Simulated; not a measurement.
# The substitutional impurity Ta_Si in SiC (P6_3mc) at charge −1, part 2 of 2

One charge state (−1) of a substitutional impurity in SiC (P6_3mc), run in a cell of 108 host atoms with 1 Si taken out and 1 Ta put in.

Plane-wave PAW DFT, r2SCAN; relaxation and single points of a defect supercell at fixed charge in a uniform background.

So far: The starting structure; Relaxation, r2SCAN.

### 3. Single point

Level of this step: plane-wave PAW DFT, r2SCAN; single point of a charged defect supercell on the structure relaxed with r2SCAN; PAW set soft_1.

Defect states can disperse in a cell of this size, so the energy is taken again at a 2×2×2 shifted mesh, on the relaxed structure. This run also reports how far each state near the gap is spread.

The sampling is now a 2×2×2 shifted mesh.

The input, qm1.point/input.yaml:

```yaml
crystal:
  checkpoint: "../qm1.relax.run"
  host: checkpoint
total_charge: -1
basis:
  ecutwfc: 500
  xc_grid: 2
hamiltonian:
  xc: r2scan
  pseudopotentials: { kind: paw, paw: { folder: soft_1 } }
kpoints:
  mp_grid: { grid: [2, 2, 2], shift: [0.5, 0.5, 0.5] }
scf:
  occupations: { method: fermi_dirac, width: 0.01 }
  max_iter: 80
output:
  forces: true
  eigenvalues: true
  charged_corrections:
    epsilon: [7.09, 7.09, 7.35]
    static_epsilon: [10.43, 10.43, 10.95]
    defect_position: [0.666667, 0.666667, 0.499722]
  eigenstates: { localisation: true }
  populations: true
  band_densities: [{ bands: [v1, v1] }, { bands: [c1, c1] }]
  write_density: true
  write_potential: true
  volumetric_format: npy
checkpoint:
  read: "../qm1.relax.run"
  write: "../qm1.point.run"
  compress: false
  write_wavefunctions: false
  write_every: 100000
```

Started as:

```console
$ dft run input.yaml --threads 4 --pin off --max-ram 15073MiB --backend cpu --events-out ev --progress --plain --runs-dir out
```

Numbers of over 12 decimals in the logs are rounded to 6 here.

The log of the run:

```text
[...]
crystal.checkpoint: the structure is that of <dir>, a `relax` run, at its step 8: its result, under r2scan at a charge of -1 e; 108 atoms read, 0 with a starting moment; crystal.structure_sha256 for this input is
[...]
Crystal: 108 atoms, lattice volume = 1116.095 Å³
Basis set: ecut = 500 eV, 28399 PW (Γ), exchange–correlation on 144×144×240 points (8 copies of the dense FFT grid, shifted against one another)
Bands: 329, of which v1, the nominal top of the filled ones, is band 221 counted from 1 (220 counted from 0)
Symmetry: 1 space group operations
[...]
k-points: 4 of 8 (time reversal used)
[...]
Stability of the state it starts from, as read at its close in the unpolarized treatment: not read negative (Ritz values of 1 − χ₀K, real part plus size of imaginary part, from 1.1 to 2.9, by its mixing steps under no symmetry)
[...]
SCF iter   9: F=-57422.313860 eV  HF=-57422.313860 eV  |F-HF|=5.48e-9  |Δ(HF+E_count)|=   1.84e-8  Δρ=9.72e-7  dr2=1.68e-8  dr2_τ=9.48e-10  ethr=2.26e-11  ⟨swp⟩=16.2  Hψ=10901  notcnv=0
SCF 1 converged in 9 iterations: F = -57422.313860 eV  dr2 = 1.68e-8
[...]
SCF converged after 9 iterations
Free energy (F): -57422.313860 eV
[...]
Internal energy: -57422.308684 eV  (E = F + TS)
E sigma→0 (E₀):  -57422.311272 eV
Entropy (-TS):   -0.005176 eV (-0.048 meV/atom)
Fermi energy:    12.128786 eV
[...]
--- Forces (eV/Å), atoms counted from 1 ---
  atom   1  Si     0.07391131    -0.02411873    -0.01898505
  atom   2  Si    -0.02863029     0.04687512     0.08401574
  [... 2 atoms left out ...]
  atom   5  Si    -0.09509325     0.10996203    -0.07290231
  [... 23 atoms left out ...]
  atom  29  Si     0.27597798    -0.20655702     0.36308790
  [... 29 atoms left out ...]
  atom  59  C      0.07748507    -0.15492051     0.04638584
  [... 11 atoms left out ...]
  atom  71  C     -0.10693437    -0.15996003    -0.03536058
  [... 5 atoms left out ...]
  atom  77  Si    -0.03594936    -0.02661983    -0.10116430
  [... 11 atoms left out ...]
  atom  89  Si    -0.01809349    -0.10630972     0.34276498
  [... 9 atoms left out ...]
  atom  99  Si     0.23459275    -0.28294803     0.07981531
  [... 1 atom left out ...]
  atom 101  Ta     0.09311612     0.80835938    -0.23853732
  [... 2 atoms left out ...]
  atom 104  C      0.12045247    -0.27354922    -0.10146718
  [... 2 atoms left out ...]
  atom 107  C     -0.16478038    -0.09526216     0.02736112
  [... 1 atom left out ...]
  max |Σ_I F_I| component: 5.60e-2 eV/Å
[...]
F Makov-Payne    = n/a  (the rows are of the electrons' constant alone; dft place-levels tells what screens the charge)
[...]
--- Band table (eV) ---
[...]
[... further k-points left out ...]
--- Löwdin populations: 108 sites ---
  site symbol       q [e]
     0     Si      2.9393
     1     Si      2.9455
  [... 2 atoms left out ...]
     4     Si      2.9688
  [... 23 atoms left out ...]
    28     Si      2.9672
  [... 29 atoms left out ...]
    58      C      4.9404
  [... 11 atoms left out ...]
    70      C      4.9487
  [... 5 atoms left out ...]
    76     Si      2.9619
  [... 11 atoms left out ...]
    88     Si      2.9653
  [... 9 atoms left out ...]
    98     Si      2.9673
  [... 1 atom left out ...]
   100     Ta     11.9116
  [... 2 atoms left out ...]
   103      C      4.9630
  [... 2 atoms left out ...]
   106      C      4.9404
  [... 1 atom left out ...]
  spilling = 0.010426 (of n_electrons = 442.000000)
--- Band densities, each state counted as filled ---
  window                                       electrons  max residual (eV)  cut levels
  bands: [v1, v1]                               2.000000             1.8e-9           0
  bands: [c1, c1]                               2.000000             6.1e-5           0
```

Wall time 4.2 min (4 threads of Arm Neoverse V1, shared host); peak memory 8.2 GiB; 16 min of CPU time.

Reading the cycles: dr2 is the Hartree energy of the density residual (eV), the measure of convergence; HF is the Harris–Foulkes estimate of the energy, which meets the free energy F at convergence.

Under r2SCAN at a 2×2×2 shifted mesh the largest force component on this structure is 0.81 eV/Å, so it isn't at rest in these settings.

States next to the filling edge at the first k-point, on the run's own zero (eigenstates.tsv). The participation number counts the atoms that a state is spread over, of 108; bands count from 0.

```tsv
spin	band	energy (eV)	occupation	participation	largest share on	share
both	215	8.936	2.00	65.1	C59	0.04
both	216	9.055	2.00	73.4	C104	0.03
both	217	9.078	2.00	72.7	C47	0.03
both	218	9.155	2.00	72.4	C81	0.03
both	219	9.277	2.00	80.5	C33	0.02
both	220	12.098	1.91	30.6	Ta101	0.15
both	221	12.230	0.00	37.5	Ta101	0.13
both	222	12.366	0.00	17.3	Ta101	0.22
both	223	12.473	0.00	16.5	Ta101	0.22
both	224	12.676	0.00	42.7	Ta101	0.12
both	225	12.790	0.00	22.8	Ta101	0.19
```

Löwdin populations of the atoms near the centre, and their excess over far atoms of the same element, which can also hold differences between inequivalent host sites (the log counts sites from 0):

```tsv
atom	distance from the centre (Å)	electrons	excess
Ta101	0.08	11.912	-
C107	2.00	4.940	-0.043
C104	2.04	4.963	-0.020
C71	2.04	4.949	-0.035
C59	2.05	4.940	-0.043
Si29	3.07	2.967	0.017
Si5	3.08	2.969	0.018
Si89	3.09	2.965	0.015
```

Valence density in the ac plane at fractional y = 0.667, through the centre, with atoms of Si and C and Ta within 0.45 Å of it. It is the smooth field of the valence electrons, not physical close to the nuclei.

Ten steps, logarithmic in the rise over the least value, from '_' (0.1 e/Å³) to '@' (4.3 e/Å³), each cell a mean:
```
======--::----========----::--==========--------====
****==::..::--++****++--::..::==******++--....--++**
####**==----++########++----==**######**==----==**##
####**======++**####**++======**######**++====++**##
====----------========----------========----------==
____::------::..____..::------::______..--------..__
__..--++++++==::____::==++++++--..____::==++++==::__
..::==++**++==::....::==++**++--::....--++****++--..
__..::--====--..____..--====--::..__..::--====--::__
....::------::::......::------::::::::::--------::..
--==============----==========++######++==========--
::==++++++++++==::::==++====++%%@@@@@@%%++====++==--
======--::--==========------==##@@@@@@##==::----====
**++==::..::==++****++--::..::==**##**==::....--++**
####++==----++######**++----==**######**==----++**##
####**======++######**++====++**######**++====++**##
====----------========--------==++++++====------====
____::------::..____..::------::..__....::----::..__
__..--++++++==::____::==++++==--..____::==++++==::__
..::==++**++==::....::==++**++--::__..--++****++--..
__..::======--..____..--====--::..____::--====--::__
....::------::........::------::......::--------::..
--==============----============------============--
::==++++++++++==::::==++++++++++--::--==++++++++==--
```
Columns run along a (9.2 Å), rows up along c (15.1 Å). Atoms in or near the plane, at fractional coordinates: Si at (0.00, 0.50), Si at (0.00, 0.00), C at (0.00, 0.87), C at (0.00, 0.37), Si at (0.33, 0.50), Si at (0.34, 0.00), C at (0.34, 0.87), C at (0.33, 0.37), Ta at (0.66, 0.50), Si at (0.67, 0.00), C at (0.67, 0.87), C at (0.67, 0.36).

Electrostatic potential energy in the ac plane at fractional y = 0.667, through the centre, with atoms of Si and C and Ta within 0.45 Å of it. With pseudopotentials it is smooth inside the atoms' cores, unlike the true potential.

Values in eV, 13 rows by 16 columns, each cell a mean:
```
-11   0  11  10  -5 -11  -6   9  11   1 -11 -10   6  11   7  -9
-28   1   7   7  -6 -29  -9   7   7   3 -26 -21   6   6   7 -18
  8   9   4   6  10   8  10   6   4   9   9   9   8   3   8  10
 13  11   7   8  12  13  12   8   7  11  13  13  10   7  10  13
 12   9   3   4  10  12  10   6   4   9  11  11   8   3   7  11
  0   8  10  10   5  -1   6  10  10   3  -5  -1   9  11  10   3
-17  -8   9   6 -17 -15 -15   7   6 -19 -34 -31  -2  10   1 -20
-13   7  11  11  -1 -15   1  11  10   4 -12  -5   9  11   9  -8
-13   4   2   4  -2 -14   0   4   2   2 -18 -12   5   1   5  -9
 13  11   9  10  12  13  12   9   9  12  13  13  11   8  10  13
 12   9   2   4  10  12  10   4   2   9  12  11   7   1   6  11
 10  10   8   9  10  10  10   9   8  10  10  10   9   8  10  10
-12  -3   9   8  -9 -11  -9   7   9  -2 -12 -12   3   9   5 -12
```
Columns run along a (9.2 Å; values clipped at the 3rd and 97th percentile), rows up along c (15.1 Å). Atoms in or near the plane, at fractional coordinates: Si at (0.00, 0.50), Si at (0.00, 0.00), C at (0.00, 0.87), C at (0.00, 0.37), Si at (0.33, 0.50), Si at (0.34, 0.00), C at (0.34, 0.87), C at (0.33, 0.37), Ta at (0.66, 0.50), Si at (0.67, 0.00), C at (0.67, 0.87), C at (0.67, 0.36).

From the caveats of place-levels on the r2SCAN run of this state at a 2×2×2 shifted mesh, each cut to its opening words:

- charge −1: it parts from the run at its places by a charge that spreads by about 3.2 Å along one vector (1.4 Å or more is wide), by its potential at epsilon [7.09, 7.09, [...]
- charge −1: its alignment with the host at atomic sites is doubtful: the mean over the far sites moves by -0.0504 eV from their farther parts to their nearer, more than [...]
- charge −1: the host's ions (past the first shell or, of a walk that freed a part, those that it held) aren't shown at rest: they stand up to 0.054 Å off their sites, 1.43 [...]
- charge −1: its sublattices stand up to 0.0202 Å off the host's, which by the two runs' forces adds about +0.01 eV to its energy against the host's, and moves the band [...]

### 4. Summary of results

| Item | Value |
| --- | --- |
| charge | −1 |
| total moment | none, the run has no spin polarisation |
| energy over the lowest state of this charge, uncorrected | 0.06 eV |
| energy gained in the first finished relaxation of this state as set up | 4.75 eV, from the randomly displaced start |
| largest displacement from the ideal sites | 0.17 Å |
| neighbours of Ta101 | C 2.01, C 2.02, C 2.04, C 2.07, Si 3.05, Si 3.05, Si 3.08, Si 3.10, Si 3.10, Si 3.11 Å |
| move of Ta101 off its site | 0.08 Å |
| states at the filling edge | filled in part |

**Reading.** At charge −1 the cell relaxes by 4.75 eV from its start (a figure that depends in part on that start) in its first finished relaxation; after the last one (r2SCAN) atoms stand up to 0.17 Å from the ideal sites. place-levels (r2SCAN) holds charge −1 at 2 μB (lowest) and 0 μB (0.05 eV over the lowest), and puts (0/−1) at 2.39 eV (with band filling) above the valence top, with a gap of 2.37 eV. Another run of this charge, with another spin or start, lies 0.06 eV lower under r2SCAN at a 2×2×2 shifted mesh, a margin that sampling or further relaxation can turn. The energy fell by 4.745 eV from the randomly displaced start; against the sites as typed, C59 ends farthest off, by 0.17 Å, once the mean shift is taken out. Under r2SCAN at a 2×2×2 shifted mesh, some levels at the filling edge are filled in part, under a smearing of 0.01 eV. What this leaves open: r2SCAN makes the gap too small and tends to spread out bound carriers; spin–orbit coupling, which can matter with heavy atoms, is left out; force components of up to 0.81 eV/Å remain in a run at the final settings.

[Logs are printed without paths, hosts, clocks, repeated set-up lines and the standing remarks that a program may print on its own settings, such as how far it seeks lower states.]

[Hosts, paths, dates, database ids (printed as entryN), source tags and the programs' standing remarks are cut or masked in the printed files.]

[A defect's name tells the site on which it was built; relaxed atoms can leave that site.]

[For some hosts the program warned that the k-mesh of the response run may be too coarse for force constants and the static dielectric constant; such warnings are not shown here.]
